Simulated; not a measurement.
**WO2 (model structure): convergence and level of theory in optics**

Aim: to see which settings the spectrum of WO2 (model structure) depends on, and what each costs. The cell was made here by substitution or stacking, whether or not such a phase is known.

Main program and level: unnamed code; DFT, PBE, plane-wave PAW, default files, scalar-relativistic, independent-particle optical response without local fields.

In doubt: masses and optical values from hybrid runs of this build are listed as unsure, which bears on optical spectra.

## Step 1: The structure

The cell holds 3 atoms: 1 W and 2 O. Its edges and angles: a = 2.580 Å, b = 2.580 Å, c = 28.871 Å, α = 90.0°, β = 90.0°, γ = 120.0°. All S replaced by O in a single layer of WS2. Vacuum lies along c. The height across the vacuum is the one that the program set for its solve, not the one typed.

## Step 2: Relaxation

The structure was built or cut out here, so it is relaxed before any spectrum is computed.

This step: DFT, PBE, plane-wave PAW, default files, scalar-relativistic, relaxation.

Input file input.yaml:

```yaml
crystal:
  lattice:
    - [2.57990323, 0.0, 0.0]
    - [-1.28995161, 2.23426173, 0.0]
    - [0.0, 0.0, 19.125]
  atoms:
    - { symbol: W, position: [0.0, 0.0, 0.5] }
    - { symbol: O, position: [0.33333333, 0.66666667, 0.43371811] }
    - { symbol: O, position: [0.33333333, 0.66666667, 0.56628189] }
  periodic: [true, true, false]
kpoints:
  mp_grid: { grid: [12, 12, 1] }
scf:
  occupations: { method: fermi_dirac, width: 0.05 }
hamiltonian:
  xc: pbe
  pseudopotentials: { kind: paw }
output:
  forces: true
  stress: true
relax:
  f_tol: 0.02
  max_steps: 50
  cell: {}
```

Run with:

```
$ dft run input.yaml --threads 4 --pin off --max-ram 8192MiB --backend cpu --events-out ev --progress --plain --runs-dir out
```

Numbers of over 12 decimals in the logs are rounded to 6 here.

What it wrote:

```text
[...]
F+E_penalty+E_count = -11520.52035631 eV   max|allowed force component| = 3.792e-3 eV/Å   (the final SCF, on the basis selected at the relaxed cell)
  cell:  # Å, volume = 200.8265 Å³
    - [2.834116, -3.1711995996958588e-9, 0]
    - [-1.417058, 2.454416, 0]
    - [0, 0, 28.870564585]
  atoms:
    - { symbol: W, position: [-4.11193674528733e-18, 0, 0.331220] }
    - { symbol: O, position: [0.333333, 0.666667, 0.288416] }
    - { symbol: O, position: [0.333333, 0.666667, 0.374024] }
[key lines of the parts left out:]
SCF converged after 7 iterations
Free energy (F): -11520.520356 eV
Fermi energy:    -5.650908 eV
P = ½ c Tr σ = 0.0277 N/m
```

Wall time 21 s (4 threads of Intel Xeon Platinum 8488C (Sapphire Rapids), shared host); peak memory 0.49 GiB; 48 s of CPU time.

With the open boundary the program solves in a cell lengthened to 28.9 Å along the normal; volumes below are of that cell.

The steps of the relaxation:

```
step  energy less that of the first step (eV)  largest force component (eV/Å)  volume (Å³)
   1                                   0.0000                          1.7938       166.42
   2                                  -1.2121                          0.5116       183.12
   3                                  -1.4877                          0.1681       195.07
   4                                  -1.4997                          0.0433       198.21
   5                                  -1.4997                          0.0066       198.57
  6*                                  -1.5861                          0.0210       198.57
   7                                  -1.5893                          0.0018       200.55
   8                                  -1.5892                          0.0034       200.83
  9*                                  -1.5911                          0.0038       200.83
```

Relaxation steps marked * repeat the geometry before them on a plane-wave basis chosen anew for their cell, so energy and pressure can jump there.

Forces are held to the 12 operations that the run works with; a distortion that breaks them can't arise in this run.

```
cell as run  before  after  change
      a (Å)   2.580  2.834  +9.9 %
      b (Å)   2.580  2.834  +9.9 %
```

The atoms that moved most (Å, along periodic axes as changes of fractional coordinates times the final cell, across vacuum about the mean position):

```
atom     dx     dy      dz  length
  O2  0.000  0.000   0.032   0.032
  O3  0.000  0.000  -0.032   0.032
```

The relaxed structure:

```cif
data_structure
_symmetry_space_group_name_H-M 'P 1'
_symmetry_Int_Tables_number 1
_cell_length_a 2.8341
_cell_length_b 2.8341
_cell_length_c 28.8706
_cell_angle_alpha 90.000
_cell_angle_beta 90.000
_cell_angle_gamma 120.000
_cell_volume 200.83
loop_
_atom_site_label
_atom_site_type_symbol
_atom_site_fract_x
_atom_site_fract_y
_atom_site_fract_z
_atom_site_occupancy
W1 W 0.00000 0.00000 0.33122 1
O2 O 0.33333 0.66667 0.28842 1
O3 O 0.33333 0.66667 0.37402 1
```

The relaxation ends with a largest force component of 0.0038 eV/Å.

## Step 3: Spectrum

The spectrum is a sum over vertical transitions between filled and empty bands at the fixed density, so many empty bands are needed.

This step: DFT, PBE, plane-wave PAW, default files, scalar-relativistic, independent-particle optical response without local fields.

Input file input.yaml:

```yaml
crystal:
  lattice:
    - [2.8341158593, -3.2e-09, 0.0]
    - [-1.4170579269, 2.454416333, 0.0]
    - [0.0, 0.0, 17.47]
  atoms:
    - { symbol: W, position: [0.0, 0.0, 0.5] }
    - { symbol: O, position: [0.3333333333, 0.6666666667, 0.4292631814] }
    - { symbol: O, position: [0.3333333333, 0.6666666667, 0.5707368186] }
kpoints:
  mp_grid: { grid: [11, 11, 1] }
scf:
  occupations: { method: fixed }
hamiltonian:
  xc: pbe
  pseudopotentials: { kind: paw }
output:
  optics:
    e_range: [0, 15]
    de: 0.05
    sigma: 0.15
    nscf_kmesh: { grid: [21, 21, 1] }
    bands: { spectra_wanted_up_to: 15 }
```

What it wrote:

```text
[...]
Crystal: 3 atoms, lattice volume = 121.523 Å³
Basis set: ecut = 420 eV, 2387 PW (Γ)
Bands: 17, of which v1, the nominal top of the filled ones, is band 13 counted from 1 (12 counted from 0)
[...]
k-points: 16 of 121 (time reversal used)
[...]
SCF 1 converged in 9 iterations: F = -11520.520329 eV  dr2 = 8.41e-12
[...]
SCF converged after 9 iterations
Free energy (F): -11520.520329 eV
[...]
Fermi energy:    -0.824819 eV
[...]
(head of the table of spectra)
# eps_inf(xx yy zz) = 4.096289 4.096289 2.143560
# eps_inf_bands = all
# eps_inf_summed_bands(xx yy zz) = 4.049681 4.049681 2.091354
# eps_inf_completed(xx yy zz) = 4.096289 4.096289 2.143560
# k_sum = mesh_cells
# eps2_relative_error = 0.0006
# eps_inf_relative_error = 0.0040
# f_sum_n_eff(xx yy zz) = 16.998219 16.998219 16.741506 of n_electrons = 26.000000
# f_sum_n_eff_momentum_only(xx yy zz) = 14.590458 14.590458 14.376124
# n_bands = 38
# n_bands_set_by = photon_energy
# valid_up_to_ev = 20.022143
# evaluated_top_ev = 104.700000
# all_electron_strengths = true
# band_completion = completed
# lanczos_steps = 9
# wanted_up_to_ev = 15.000000
# change_inside_cells = 0.0016 (estimated)
```

It took 24 s on 4 threads; peak memory 0.82 GiB.

Numbers from this step:

```
static polarisability along x                         : 4.305 Å
onset (0.5 % absorbance, or the direct gap if higher) : 1.902 eV
strongest absorbance peak                             : 8.911 eV
peak absorbance                                       : 23.40 %
least direct gap on the mesh                          : 1.902 eV
bands summed                                          : 38
spectra valid up to                                   : 20.02 eV
program's estimate of the k-sum error in Im epsilon   : 0.06 %
electrons in the f-sum                                : 17.00
```

The absorbance of the free sheet, E ∥ x or y has structure finer than the step of the table below, so its rows give means over 0.5 eV, whole bins alone (the curve runs from 0 to 15 eV). Peaks (eV: height): 4.65: 20.2, 5.95: 10.4, 7.70: 19.2, 8.90: 23.4.

The absorbance of the free sheet, E ∥ x or y by photon energy; means over each step:

```
photon energy (eV)  absorbance of the free sheet, E ∥ x or y (%)
               1.0                                             0
               1.5                                        0.0370
               2.0                                          3.24
               2.5                                          4.11
               3.0                                          6.67
               3.5                                          9.16
               4.0                                          11.1
               4.5                                          17.0
               5.0                                          10.5
               5.5                                          6.14
               6.0                                          8.50
               6.5                                          4.26
               7.0                                          7.43
               7.5                                          16.4
               8.0                                          16.9
               8.5                                          18.4
               9.0                                          20.5
               9.5                                          13.5
              10.0                                          10.2
              10.5                                          6.73
              11.0                                          5.36
              11.5                                          5.07
              12.0                                          4.25
              12.5                                          4.06
              13.0                                          3.38
              13.5                                          3.24
              14.0                                          3.14
              14.5                                          3.42
```

## Step 4: Hybrid HSE06

A hybrid functional mixes in exact exchange, which opens the gap towards quasiparticle values at a higher cost.

This step: DFT, HSE06, plane-wave PAW, default files, scalar-relativistic, independent-particle optical response without local fields.

input.yaml: that of step 3 with these lines changed.

```diff
@@ -10,7 +10,8 @@
 kpoints:
-  mp_grid: { grid: [11, 11, 1] }
+  mp_grid: { grid: [6, 6, 1] }
 scf:
   occupations: { method: fixed }
+  n_extra_bands: 16
 hamiltonian:
-  xc: pbe
+  xc: hse06
   pseudopotentials: { kind: paw }
@@ -21,3 +22,3 @@
     sigma: 0.15
-    nscf_kmesh: { grid: [21, 21, 1] }
-    bands: { spectra_wanted_up_to: 15 }
+    nscf_kmesh: { grid: [9, 9, 1] }
+    bands: scf
```

What it wrote:

```text
[...]
Crystal: 3 atoms, lattice volume = 121.523 Å³
Basis set: ecut = 420 eV, 2387 PW (Γ)
Bands: 29, of which v1, the nominal top of the filled ones, is band 13 counted from 1 (12 counted from 0)
[...]
k-points: 7 of 36 (time reversal used)
[...]
SCF 3 converged in 8 iterations: F = -11520.760300 eV  dr2 = 2.61e-13
[...]
SCF 4 converged in 4 iterations: F = -11520.760300 eV  dr2 = 1.19e-12
[...]
Free energy (F): -11520.760300 eV
[...]
Fermi energy:    -1.470444 eV
[...]
(head of the table of spectra)
# eps_inf(xx yy zz) = 3.283544 3.283544 1.821828
# eps_inf_bands = summed_by_request
# eps_inf_summed_bands(xx yy zz) = 3.283544 3.283544 1.821828
# k_sum = mesh_points (a hybrid's exchange is known at the k-points alone)
# f_sum_n_eff(xx yy zz) = 16.821300 16.821300 15.227713 of n_electrons = 26.000000
# f_sum_n_eff_momentum_only(xx yy zz) = 11.717448 11.717448 10.636160
# n_bands = 29
# valid_up_to_ev = 12.737280
# loss_band_truncation_warned_of = loss_summed_bands_xx loss_summed_bands_yy loss_summed_bands_zz
# evaluated_top_ev = 100.400000
# all_electron_strengths = true
```

Wall time 9.1 min (4 threads); peak memory 1.3 GiB.

Read-outs, printed or worked out from the files:

```
static polarisability along x : 3.175 Å
least direct gap on the mesh  : 2.667 eV
bands summed                  : 29
spectra valid up to           : 12.74 eV
electrons in the f-sum        : 16.82
```

The sum runs over mesh points 0.28 Å⁻¹ apart with no interpolation, so peaks are partly noise of the mesh and static values carry its error.

The runs together. Table of absorbance of the free sheet by photon energy; read off at these points:

```
photon energy (eV)  base run (%)  hybrid HSE06 (%)
              1.50        3.2e-4                 0
              2.00          3.98                 0
              2.50          4.07             0.964
              3.00          6.98              1.23
              3.50          9.10              6.16
              4.00          11.0              3.08
              4.50          17.1              13.6
              4.65          20.2              26.4
              5.00          7.90              3.48
              5.50          5.66              13.5
              6.00          10.4              11.0
              6.50          4.22              1.61
              7.00          6.03              2.58
              7.50          16.4              5.55
              7.70          19.2              6.27
              8.00          16.5              6.49
              8.50          18.3              4.30
              8.90          23.4              13.6
              9.00          22.1              14.0
              9.50          13.4              20.4
             10.00          10.6              14.2
             10.50          6.62              16.7
             10.90          5.41              27.6
             11.00          5.28              25.0
             11.50          5.10              10.1
             12.00          4.14              12.1
             12.50          4.18              9.15
             13.00          3.39                 -
             13.50          3.24                 -
             14.00          3.11                 -
             14.50          3.42                 -
             15.00          3.84                 -
```

The static polarisability goes from 4.30 to 3.17 Å and the least direct gap goes from 1.90 to 2.67 eV, at 23 times the base run's time. Part of this change is the error of a sum at mesh points without interpolation, not the method.

## Step 5: Open boundary along the normal

Images of the sheet along the normal can still act on each other, so their distance or their coupling is changed.

This step: DFT, PBE, plane-wave PAW, default files, scalar-relativistic, independent-particle optical response without local fields.

input.yaml: that of step 4 with these lines changed.

```diff
@@ -9,9 +9,9 @@
     - { symbol: O, position: [0.3333333333, 0.6666666667, 0.5707368186] }
+  periodic: [true, true, false]
 kpoints:
-  mp_grid: { grid: [6, 6, 1] }
+  mp_grid: { grid: [11, 11, 1] }
 scf:
   occupations: { method: fixed }
-  n_extra_bands: 16
 hamiltonian:
-  xc: hse06
+  xc: pbe
   pseudopotentials: { kind: paw }
@@ -22,3 +22,3 @@
     sigma: 0.15
-    nscf_kmesh: { grid: [9, 9, 1] }
-    bands: scf
+    nscf_kmesh: { grid: [21, 21, 1] }
+    bands: { spectra_wanted_up_to: 15 }
```

What it wrote:

```text
[...]
Crystal: 3 atoms, lattice volume = 199.940 Å³
Basis set: ecut = 420 eV, 3913 PW (Γ)
Bands: 17, of which v1, the nominal top of the filled ones, is band 13 counted from 1 (12 counted from 0)
[...]
k-points: 16 of 121 (time reversal used)
[...]
SCF 1 converged in 10 iterations: F = -11520.520215 eV  dr2 = 8.93e-13
[...]
SCF converged after 10 iterations
Free energy (F): -11520.520215 eV
[...]
Fermi energy:    -6.319719 eV
[...]
(head of the table of spectra)
# eps_inf(xx yy zz) = 2.881943 2.881943 1.695051
# eps_inf_bands = all
# eps_inf_summed_bands(xx yy zz) = 2.854938 2.854938 1.665029
# eps_inf_completed(xx yy zz) = 2.881943 2.881943 1.695051
# k_sum = mesh_cells
# eps2_relative_error = 0.0006
# eps_inf_relative_error = 0.0041
# f_sum_n_eff(xx yy zz) = 17.146695 17.146695 16.928515 of n_electrons = 26.000000
# f_sum_n_eff_momentum_only(xx yy zz) = 14.706278 14.706278 14.518450
# n_bands = 47
# n_bands_set_by = photon_energy
# valid_up_to_ev = 20.445939
# evaluated_top_ev = 105.100000
# all_electron_strengths = true
# band_completion = completed
# lanczos_steps = 8
# wanted_up_to_ev = 15.000000
# change_inside_cells = 0.0010 (estimated)
```

Elapsed: 39 s, on 4 threads; peak memory 1.1 GiB.

This step gave:

* static polarisability along x: 4.305 Å
* peak absorbance: 23.41 %
* least direct gap on the mesh: 1.902 eV
* bands summed: 47
* spectra valid up to: 20.45 eV
* electrons in the f-sum: 17.15

The absorbance of the free sheet has structure finer than the step of the table below, so its rows give means over 0.5 eV, whole bins alone (the curve runs from 0 to 15 eV). Peaks (eV: height): base run 4.65: 20.2, 5.95: 10.4, 7.70: 19.2, 8.90: 23.4; open boundary along the normal 4.65: 20.2, 5.95: 10.4, 7.70: 19.2, 8.90: 23.4.

The runs together. The absorbance of the free sheet by photon energy; means over each step:

```
photon energy (eV)  base run (%)  open boundary along the normal (%)
               1.0             0                                   0
               1.5        0.0370                              0.0370
               2.0          3.24                                3.24
               2.5          4.11                                4.11
               3.0          6.67                                6.67
               3.5          9.16                                9.16
               4.0          11.1                                11.1
               4.5          17.0                                17.0
               5.0          10.5                                10.5
               5.5          6.14                                6.14
               6.0          8.50                                8.50
               6.5          4.26                                4.26
               7.0          7.43                                7.43
               7.5          16.4                                16.4
               8.0          16.9                                16.9
               8.5          18.4                                18.4
               9.0          20.5                                20.5
               9.5          13.5                                13.5
              10.0          10.2                                10.2
              10.5          6.73                                6.73
              11.0          5.36                                5.36
              11.5          5.07                                5.08
              12.0          4.25                                4.23
              12.5          4.06                                4.06
              13.0          3.38                                3.38
              13.5          3.24                                3.22
              14.0          3.14                                3.36
              14.5          3.42                                3.24
```

The static polarisability stays at 4.30 Å, the least direct gap stays at 1.90 eV, the onset stays at 1.90 eV and the strongest peak stays at 8.91 eV, at 1.7 times the base run's time.

## Step 6: Cost and result

Times are for 4 threads of Intel Xeon Platinum 8488C (Sapphire Rapids), shared host. Results by setting:

```
no.                             run  static polarisability along x (Å)  least direct gap on the mesh (eV)     time  memory (GiB)
  1                        spectrum                              4.305                              1.902     24 s          0.82
  2  hybrid HSE06 (k not converged)                              3.175                              2.667  9.1 min           1.3
  3  open boundary along the normal                              4.305                              1.902     39 s           1.1
```

## Step 7: Outcome

- static polarisability along x: 4.30 Å
- onset (0.5 % absorbance, or the direct gap if higher): 1.90 eV
- strongest absorbance peak: 8.91 eV
- peak absorbance: 23.4 %

**Reading.** The static polarisability moves most in “hybrid HSE06” (-26 %, partly through the sum over k). It changes by under 1 % in “open boundary along the normal”. Lines 0.15 eV wide carry a tail of absorption under the direct gap, past the threshold already at 1.76 eV. Across the runs of step 6 the static polarisability along x runs from 3.17 Å (hybrid HSE06 (k not converged)) to 4.30 Å (open boundary along the normal), while the wall time spans a factor of 23. Excitons and phonon-assisted transitions are missing, and so are local fields; PBE gaps are as a rule too small, which pulls the onset down and the polarisability up. In the base run ε includes the program's bounded estimate of what the bands above those summed add. Spin-orbit coupling is left out although heavy atoms are present. In the base run the cell is 17.5 Å high, and the in-plane polarisability is (ε − 1) times that height over 4π; a run in another cell uses its own height.

[Logs are printed without paths, hosts, clocks, repeated set-up lines and the standing remarks that a program may print on its own settings, such as how far it seeks lower states.]

[Hosts, paths, dates, database ids (printed as entryN), source tags and the programs' standing remarks are cut or masked in the printed files.]
